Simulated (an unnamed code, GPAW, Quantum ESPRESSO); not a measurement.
# Bands by layer and vacuum level of bilayer T-TaS2, part 6 of 9

Aim: the bands that angle-resolved photoemission would see on bilayer T-TaS2, and the vacuum level. The plain 1×1 cell leaves out the charge-density wave that the real sheet forms. Spin–orbit coupling is left out of the bands unless a step names it.

unnamed code, Quantum ESPRESSO 7.5 and GPAW 26.7.0; DFT, PBEsol, plane-wave PAW, default files, scalar-relativistic (the session's first sound run).

So far, work function, upper face (eV): step 3 (relaxation, PBEsol) 5.12; step 4 (bands by layer, PBEsol) 5.15; step 6 (Quantum ESPRESSO: planar potential) 5.15.

## Step 8: Quantum ESPRESSO: bands

Level of this step: DFT, PBEsol, plane waves, ultrasoft GBRV pseudopotentials, scalar-relativistic (Quantum ESPRESSO).

The bands are solved at chosen points on the fixed potential, and their plane-wave coefficients give each state's share by layer.

The input, bands.in:

```
&control
  calculation = 'bands'
  prefix = 'pes'
  outdir = './tmp'
  pseudo_dir = './pp'
  verbosity = 'high'
/
&system
  ibrav = 0
  nat = 6
  ntyp = 2
  ecutwfc = 40.0
  ecutrho = 200.0
  occupations = 'smearing'
  nbnd = 33
  smearing = 'fd'
  degauss = 0.00147
/
&electrons
  conv_thr = 6e-09
  mixing_beta = 0.3
  electron_maxstep = 120
  mixing_mode = 'local-TF'
  diago_full_acc = .true.
/
ATOMIC_SPECIES
S 32.0600 s_pbesol_v1.4.uspp.F.UPF
Ta 180.9479 ta_pbesol_v1.uspp.F.UPF
CELL_PARAMETERS angstrom
 3.320000000 0.000000000 0.000000000
 -1.660000000 2.875204341 0.000000000
 0.000000000 0.000000000 24.145000000
ATOMIC_POSITIONS crystal
S -0.000000000 -0.000000000 0.681926370
Ta 0.333333333 0.666666667 0.618307918
S 0.666666667 0.333333333 0.555155924
S 0.333333333 0.666666667 0.444844076
Ta 0.666666667 0.333333333 0.381692082
S 0.000000000 0.000000000 0.318073630
K_POINTS crystal
48
 0.33333333 0.33333333 0.00000000 1
 0.31666667 0.31666667 0.00000000 1
 0.30000000 0.30000000 0.00000000 1
 0.28333333 0.28333333 0.00000000 1
 0.26666667 0.26666667 0.00000000 1
 0.25000000 0.25000000 0.00000000 1
 ! [... 40 more points ...]
 0.36666667 0.26666667 0.00000000 1
 0.35000000 0.30000000 0.00000000 1
```

Command:

```console
$ OMP_NUM_THREADS=1 mpirun -n 8 pw.x -nk 8 -in bands.in > bands.out
```

The log of the run:

```text
[banner, memory and clock lines left out]
Program PWSCF v.7.5 starts

          URL

     Atomic positions and unit cell read from directory:
     ./tmp/pes.save/

     Message from routine setup:
     using ibrav=0 with symmetry is DISCOURAGED, use correct ibrav instead

     G-vector sticks info

     bravais-lattice index     =            0
     lattice parameter (alat)  =       6.2739  a.u.
     unit-cell volume          =    1555.3589 (a.u.)^3
     number of atoms/cell      =            6
     number of atomic types    =            2
     number of electrons       =        50.00
     number of Kohn-Sham states=           33
     kinetic-energy cutoff     =      40.0000  Ry
     charge density cutoff     =     200.0000  Ry
     Exchange-correlation= SLA  PW   PSX  PSC
                           (   1   4  10   8   0   0   0)

     celldm(1)=   6.273891  celldm(2)=   0.000000  celldm(3)=   0.000000
     celldm(4)=   0.000000  celldm(5)=   0.000000  celldm(6)=   0.000000

     crystal axes: (cart. coord. in units of alat)
               a(1) = (   1.000000   0.000000   0.000000 )
               a(2) = (  -0.500000   0.866025   0.000000 )
               a(3) = (   0.000000   0.000000   7.272590 )

     reciprocal axes: (cart. coord. in units 2 pi/alat)
               b(1) = (  1.000000  0.577350 -0.000000 )
               b(2) = (  0.000000  1.154701  0.000000 )
               b(3) = (  0.000000 -0.000000  0.137503 )

     PseudoPot. # 1 for S  read from file:
     ./pp/s_pbesol_v1.4.uspp.F.UPF
     Pseudo is Ultrasoft + core correction, Zval =  6.0
     Generated by new atomic code, or converted to UPF format
     Using radial grid of  907 points,  6 beta functions with:
                l(1) =   0
                l(2) =   0
                l(3) =   1
                l(4) =   1
                l(5) =   2
                l(6) =   2
     Q(r) pseudized with  8 coefficients,  rinner =    1.300   1.300   1.300
                                                       1.300   1.300

     PseudoPot. # 2 for Ta read from file:
     ./pp/ta_pbesol_v1.uspp.F.UPF
     Pseudo is Ultrasoft + core correction, Zval = 13.0
     Generated by new atomic code, or converted to UPF format
     Using radial grid of  921 points,  7 beta functions with:
                l(1) =   0
                l(2) =   0
                l(3) =   1
                l(4) =   1
                l(5) =   2
                l(6) =   2
                l(7) =   3
     Q(r) pseudized with  6 coefficients,  rinner =    1.300   1.300   1.300
                                                       1.300   1.300   1.300
                                                       1.300

     atomic species   valence    mass     pseudopotential
     S                 6.00    32.06000     S ( 1.00)
     Ta               13.00   180.94790     Ta( 1.00)

     12 Sym. Ops., with inversion, found

                                    s                        frac. trans.

      isym =  1     identity

 cryst.   s( 1) = (     1          0          0      )
                  (     0          1          0      )
                  (     0          0          1      )

 cart.    s( 1) = (  1.0000000  0.0000000  0.0000000 )
                  (  0.0000000  1.0000000  0.0000000 )
                  (  0.0000000  0.0000000  1.0000000 )

      isym =  2     180 deg rotation - cart. axis [1,0,0]

 cryst.   s( 2) = (     1          0          0      )
                  (    -1         -1          0      )
                  (     0          0         -1      )

 cart.    s( 2) = (  1.0000000 -0.0000000  0.0000000 )
                  (  0.0000000 -1.0000000  0.0000000 )
                  (  0.0000000  0.0000000 -1.0000000 )

      isym =  3     120 deg rotation - cryst. axis [0,0,1]

 cryst.   s( 3) = (     0          1          0      )
                  (    -1         -1          0      )
                  (     0          0          1      )

 cart.    s( 3) = ( -0.5000000 -0.8660254  0.0000000 )
                  (  0.8660254 -0.5000000  0.0000000 )
                  (  0.0000000  0.0000000  1.0000000 )

      isym =  4     120 deg rotation - cryst. axis [0,0,-1]

 cryst.   s( 4) = (    -1         -1          0      )
                  (     1          0          0      )
                  (     0          0          1      )

 cart.    s( 4) = ( -0.5000000  0.8660254  0.0000000 )
                  ( -0.8660254 -0.5000000  0.0000000 )
                  (  0.0000000  0.0000000  1.0000000 )

      isym =  5     180 deg rotation - cryst. axis [0,1,0]

 cryst.   s( 5) = (    -1         -1          0      )
[...]
cart.    s( 5) = ( -0.5000000 -0.8660254  0.0000000 )
[...]
isym =  6     180 deg rotation - cryst. axis [1,1,0]

 cryst.   s( 6) = (     0          1          0      )
[...]
cart.    s( 6) = ( -0.5000000  0.8660254  0.0000000 )
[...]
isym =  7     inversion

 cryst.   s( 7) = (    -1          0          0      )
[...]
cart.    s( 7) = ( -1.0000000 -0.0000000  0.0000000 )
[...]
isym =  8     inv. 180 deg rotation - cart. axis [1,0,0]

 cryst.   s( 8) = (    -1          0          0      )
[...]
cart.    s( 8) = ( -1.0000000  0.0000000  0.0000000 )
[...]
isym =  9     inv. 120 deg rotation - cryst. axis [0,0,1]

 cryst.   s( 9) = (     0         -1          0      )
[...]
cart.    s( 9) = (  0.5000000  0.8660254  0.0000000 )
[...]
isym = 10     inv. 120 deg rotation - cryst. axis [0,0,-1]

 cryst.   s(10) = (     1          1          0      )
[...]
cart.    s(10) = (  0.5000000 -0.8660254  0.0000000 )
[...]
isym = 11     inv. 180 deg rotation - cryst. axis [0,1,0]

 cryst.   s(11) = (     1          1          0      )
                  (     0         -1          0      )
                  (     0          0          1      )

 cart.    s(11) = (  0.5000000  0.8660254  0.0000000 )
                  (  0.8660254 -0.5000000  0.0000000 )
                  (  0.0000000  0.0000000  1.0000000 )

      isym = 12     inv. 180 deg rotation - cryst. axis [1,1,0]

 cryst.   s(12) = (     0         -1          0      )
                  (    -1          0          0      )
                  (     0          0          1      )

 cart.    s(12) = (  0.5000000 -0.8660254  0.0000000 )
                  ( -0.8660254 -0.5000000  0.0000000 )
                  (  0.0000000  0.0000000  1.0000000 )

   Cartesian axes

     site n.     atom                  positions (alat units)
[...]
4        S      tau(   4) = (  0.3333333  0.6666667  0.4448441  )
         5        Ta     tau(   5) = (  0.6666667  0.3333333  0.3816921  )
         6        S      tau(   6) = (  0.0000000  0.0000000  0.3180736  )

     number of k points=    48  Fermi-Dirac smearing, width (Ry)=  0.0015
                       cart. coord. in units 2pi/alat
        k(    1) = (   0.3333333   0.5773503   0.0000000), wk =   0.0416667
        k(    2) = (   0.3166667   0.5484828   0.0000000), wk =   0.0416667
        k(    3) = (   0.3000000   0.5196152   0.0000000), wk =   0.0416667
        k(    4) = (   0.2833333   0.4907477   0.0000000), wk =   0.0416667
        k(    5) = (   0.2666667   0.4618802   0.0000000), wk =   0.0416667
        k(    6) = (   0.2500000   0.4330127   0.0000000), wk =   0.0416667
        k(    7) = (   0.2333333   0.4041452   0.0000000), wk =   0.0416667
        k(    8) = (   0.2166667   0.3752777   0.0000000), wk =   0.0416667
        k(    9) = (   0.2000000   0.3464102   0.0000000), wk =   0.0416667
        k(   10) = (   0.1833333   0.3175426   0.0000000), wk =   0.0416667
        k(   11) = (   0.1666667   0.2886751   0.0000000), wk =   0.0416667
        k(   12) = (   0.1500000   0.2598076   0.0000000), wk =   0.0416667
        k(   13) = (   0.1333333   0.2309401   0.0000000), wk =   0.0416667
        k(   14) = (   0.1166667   0.2020726   0.0000000), wk =   0.0416667
        k(   15) = (   0.1000000   0.1732051   0.0000000), wk =   0.0416667
        k(   16) = (   0.0833333   0.1443376   0.0000000), wk =   0.0416667
[...]
cryst. coord.
[...]
k(   41) = (   0.4666667   0.0666667   0.0000000), wk =   0.0416667
        k(   42) = (   0.4500000   0.1000000   0.0000000), wk =   0.0416667
        k(   43) = (   0.4333333   0.1333333   0.0000000), wk =   0.0416667
        k(   44) = (   0.4166667   0.1666667   0.0000000), wk =   0.0416667
        k(   45) = (   0.4000000   0.2000000   0.0000000), wk =   0.0416667
        k(   46) = (   0.3833333   0.2333333   0.0000000), wk =   0.0416667
        k(   47) = (   0.3666667   0.2666667   0.0000000), wk =   0.0416667
        k(   48) = (   0.3500000   0.3000000   0.0000000), wk =   0.0416667

     Dense  grid:    74347 G-vectors     FFT dimensions: (  30,  30, 216)

     Smooth grid:    53295 G-vectors     FFT dimensions: (  25,  25, 192)

     The potential is recalculated from file :
     ./tmp/pes.save/charge-density

     negative rho (up, down):  1.965E-01 0.000E+00
     Starting wfcs are   42 randomized atomic wfcs

     Band Structure Calculation
     Davidson diagonalization with overlap

     Computing kpt #:     1  of     6 on this pool

     Computing kpt #:     2  of     6 on this pool

     Computing kpt #:     3  of     6 on this pool

     Computing kpt #:     4  of     6 on this pool

     Computing kpt #:     5  of     6 on this pool

     Computing kpt #:     6  of     6 on this pool

     ethr =  1.20E-11,  avg # of iterations = 71.6

     End of band structure calculation

          k = 0.3333 0.5774 0.0000 (  6564 PWs)   bands (ev):

   -66.0818 -66.0818 -32.7299 -32.7299 -32.7291 -32.7290 -32.4916 -32.4916
   -10.2124 -10.2124 -10.0894 -10.0893  -3.0354  -3.0087  -3.0087  -2.7019
    -2.7019  -2.5955  -1.4465  -1.4465  -0.9788  -0.9655  -0.4555  -0.4555
     3.9924   4.1075   4.1075   4.3358   4.3358   4.5204   6.5874   7.1236
     7.1236

          k = 0.3167 0.5485 0.0000 (  6580 PWs)   bands (ev):

   -66.0818 -66.0818 -32.7447 -32.7447 -32.7126 -32.7126 -32.4918 -32.4918
   -10.2501 -10.2072 -10.0879 -10.0834  -3.1880  -3.1208  -2.8787  -2.6612
    -2.6343  -2.5027  -1.5647  -1.3210  -0.9873  -0.9834  -0.5016  -0.3833
     3.8661   3.9402   4.1299   4.3172   4.4739   4.7139   6.4697   7.1024
     7.1890

          k = 0.3000 0.5196 0.0000 (  6584 PWs)   bands (ev):

   -66.0820 -66.0820 -32.7567 -32.7565 -32.6953 -32.6953 -32.4927 -32.4926
   -10.3048 -10.2241 -10.0994 -10.0817  -3.3141  -3.2541  -2.8402  -2.6419
    -2.4377  -2.3005  -1.6607  -1.2089  -1.0176  -1.0126  -0.5212  -0.2942
     3.7365   3.7868   3.9754   4.2106   4.8345   5.0074   6.2436   6.9618
     7.3848

          k = 0.2833 0.4907 0.0000 (  6602 PWs)   bands (ev):

   -66.0824 -66.0824 -32.7645 -32.7645 -32.6781 -32.6779 -32.4942 -32.4941
   -10.3685 -10.2487 -10.1347 -10.1026  -3.3802  -3.3394  -2.8346  -2.6216
    -2.2251  -2.0796  -1.7039  -1.2017  -1.0915  -0.9244  -0.5417  -0.1839
     3.6290   3.6594   3.8235   4.1071   5.1821   5.2780   6.0237   6.7945
     7.5955

          k = 0.2667 0.4619 0.0000 (  6616 PWs)   bands (ev):

[...]
7.7744

          k = 0.2500 0.4330 0.0000 (  6638 PWs)   bands (ev):

[...]
7.8844

          k = 0.2333 0.4041 0.0000 (  6642 PWs)   bands (ev):

[...]
7.8921

          k = 0.2167 0.3753 0.0000 (  6634 PWs)   bands (ev):

[...]
7.7835

          k = 0.2000 0.3464 0.0000 (  6654 PWs)   bands (ev):

[...]
7.5798

          k = 0.1833 0.3175 0.0000 (  6646 PWs)   bands (ev):

[...]
7.3205

          k = 0.1667 0.2887 0.0000 (  6634 PWs)   bands (ev):

[...]
7.0405

          k = 0.1500 0.2598 0.0000 (  6657 PWs)   bands (ev):

[...]
6.7686

          k = 0.1333 0.2309 0.0000 (  6669 PWs)   bands (ev):

[...]
6.5316

          k = 0.1167 0.2021 0.0000 (  6663 PWs)   bands (ev):

[...]
6.4198

          k = 0.1000 0.1732 0.0000 (  6669 PWs)   bands (ev):

[...]
6.3531

          k = 0.0833 0.1443 0.0000 (  6683 PWs)   bands (ev):

[...]
k = 0.4667 0.3464 0.0000 (  6642 PWs)   bands (ev):

[...]
7.2007

          k = 0.4500 0.3753 0.0000 (  6632 PWs)   bands (ev):

[...]
7.3543

          k = 0.4333 0.4041 0.0000 (  6634 PWs)   bands (ev):

[...]
7.5475

          k = 0.4167 0.4330 0.0000 (  6636 PWs)   bands (ev):

[...]
7.7138

          k = 0.4000 0.4619 0.0000 (  6616 PWs)   bands (ev):

[...]
7.7869

          k = 0.3833 0.4907 0.0000 (  6616 PWs)   bands (ev):

[...]
7.7153

          k = 0.3667 0.5196 0.0000 (  6586 PWs)   bands (ev):

   -66.0820 -66.0820 -32.7613 -32.7612 -32.6923 -32.6922 -32.4924 -32.4923
   -10.3178 -10.2553 -10.0628 -10.0453  -3.4578  -3.2799  -2.8263  -2.6296
    -2.3308  -2.3055  -1.5967  -1.3170  -1.0368  -0.8911  -0.5897  -0.2580
     3.3963   3.7331   4.4333   4.5437   4.6960   4.7518   6.3371   6.8623
     7.5239

          k = 0.3500 0.5485 0.0000 (  6580 PWs)   bands (ev):

   -66.0818 -66.0818 -32.7459 -32.7458 -32.7117 -32.7117 -32.4918 -32.4918
   -10.2526 -10.2135 -10.0811 -10.0777  -3.2364  -3.0958  -2.8923  -2.6661
    -2.5891  -2.5104  -1.5480  -1.3476  -0.9877  -0.9653  -0.5213  -0.3687
     3.7222   4.0210   4.2265   4.3535   4.5067   4.6112   6.4932   7.0068
     7.2884

     XML data file, pseudopotentials, collected wavefunctions

```

A(k,E), total over k along the path and E. Zero: Fermi level.

Values in eV⁻¹, 12 rows by 16 columns, each cell a mean:
```
0.8 1.8 2.6 2.0 2.5 2.0 0.6 1.4 2.1 1.4 0.4 0.9 2.0 2.0 1.2 0.7
1.3 1.4 1.2 1.8 0.7 0.2 0.1 0.1 0.2 0.9 2.8 3.0 1.9 2.4 3.5 1.4
4.3 2.2 1.1 1.0 1.9 1.4 0.4 0.9 2.9 3.1 1.1 0.2 0.1 0.1 0.5 4.0
0.4 1.7 2.8 2.9 3.2 4.2 5.0 4.6 1.8 0.3 0.1 0.1 0.1 0.2 1.5 0.6
0.1 0.1 0.2 0.3 0.4 0.7 3.7 2.0 1.3 1.8 1.3 0.8 0.7 1.6 0.5 0.1
0.1 0.1 0.2 0.9 1.9 3.6 1.6 3.1 2.9 1.9 1.6 2.3 2.4 0.5 0.1 0.1
0.5 1.1 1.7 1.8 2.9 1.8 0.6 1.1 2.3 2.3 3.0 2.3 2.4 2.5 1.1 0.6
3.7 3.2 3.1 3.3 2.5 1.9 3.0 2.3 2.5 2.6 2.0 2.3 1.8 2.6 3.4 3.6
2.1 3.5 2.9 2.4 2.0 2.2 1.7 2.1 1.8 2.3 2.4 2.5 3.0 2.8 3.4 2.2
4.6 2.6 3.4 3.0 1.8 0.8 0.3 0.5 1.4 2.1 2.4 1.8 1.8 1.9 2.2 4.5
1.0 1.7 0.7 0.6 1.0 1.2 1.1 1.2 1.1 1.0 1.3 1.6 0.7 1.1 1.8 1.1
0.1 0.1 0.1 0.1 0.1 0.3 0.7 0.5 0.1 0.1 0.1 0.5 1.3 1.0 0.2 0.1
```
Columns: k along the path (Å⁻¹) from 0 to 2.99; rows upwards: E (eV) from -7.7 to 3.86.

Peaks of A(k,E) at the labelled points: for each region the eleven nearest the zero at most, each over 6 % of that point's highest, and the highest may be left out; weight and spread sum the levels within three half widths or 0.3 eV, so near peaks share levels. Peaks of the spectral function, the first 40 of 76 rows:

```
point  weight on  E (eV)  A (1/eV)  weight near the peak  rms spread of levels (eV)
    K      total   -5.62     10.18                     3                      0.013
    K      total    -5.3     8.853                     3                       0.05
    K      total   -4.06     6.805                     2                          0
    K      total   -3.58     6.896                     2                      0.007
    K      total   -3.06      6.67                     2                          0
    K      total     1.5     8.934                     5                      0.137
    K      total    1.72     8.388                     5                      0.157
    K        top   -5.62     2.417                 0.658                      0.011
    K        top   -5.32       3.6                 1.679                      0.152
    K        top   -4.06     2.005                 0.573                          0
    K        top   -3.58     3.238                 0.975                      0.007
    K        top   -3.06     1.611                 0.463                          0
    K        top     1.5     3.768                 2.073                      0.135
    K        top    1.72     3.518                 2.114                      0.156
    K     middle   -5.64     5.361                 1.684                      0.013
    K     middle   -5.22     2.448                 0.686                      0.017
    K     middle   -4.06     2.795                 0.853                          0
    K     middle   -3.58     0.421                  0.05                      0.007
    K     middle   -3.06     3.448                 1.073                          0
    K     middle    1.46      1.44                 0.854                      0.146
    K     middle    1.72     1.352                 0.772                      0.159
    Γ      total   -6.86     3.246                     1                          0
    Γ      total   -5.96     3.266                     1                          0
    Γ      total   -3.82     12.33                     4                      0.019
    Γ      total   -3.22     3.583                     1                          0
    Γ      total   -1.88      3.36                     1                          0
    Γ      total   -0.66     9.114                     4                      0.068
    Γ      total   -0.58     9.169                     4                      0.068
    Γ      total    0.18     14.72                     5                      0.037
    Γ      total    0.82     3.657                     1                          0
    Γ        top   -6.86     1.078                 0.331                          0
    Γ        top   -5.96     1.311                 0.403                          0
    Γ        top   -3.82     4.578                 1.488                      0.019
    Γ        top   -3.22     1.201                 0.331                          0
    Γ        top   -1.88     1.159                 0.346                          0
    Γ        top   -0.66     2.545                 1.109                      0.068
    Γ        top   -0.58     2.603                 1.109                      0.068
    Γ        top    0.18     6.191                   2.1                      0.035
    Γ        top    0.82     1.108                 0.289                          0
    Γ     middle   -6.86      1.09                 0.338                          0
```

Levels are drawn here with a half width of 0.1 eV, so heights of A(k,E) don't compare between steps with other widths.

(Continued in part 7 of 9.)

[Logs are printed without paths, hosts, clocks, repeated set-up lines and the standing remarks that a program may print on its own settings, such as how far it seeks lower states.]

[Hosts, paths, dates, database ids (printed as entryN), source tags and the programs' standing remarks are cut or masked in the printed files.]

[Maps of the electrostatic potential energy from the unnamed code leave out the sawtooth potential of an applied field or a dipole correction, so their vacuum need not be flat; work functions include it.]
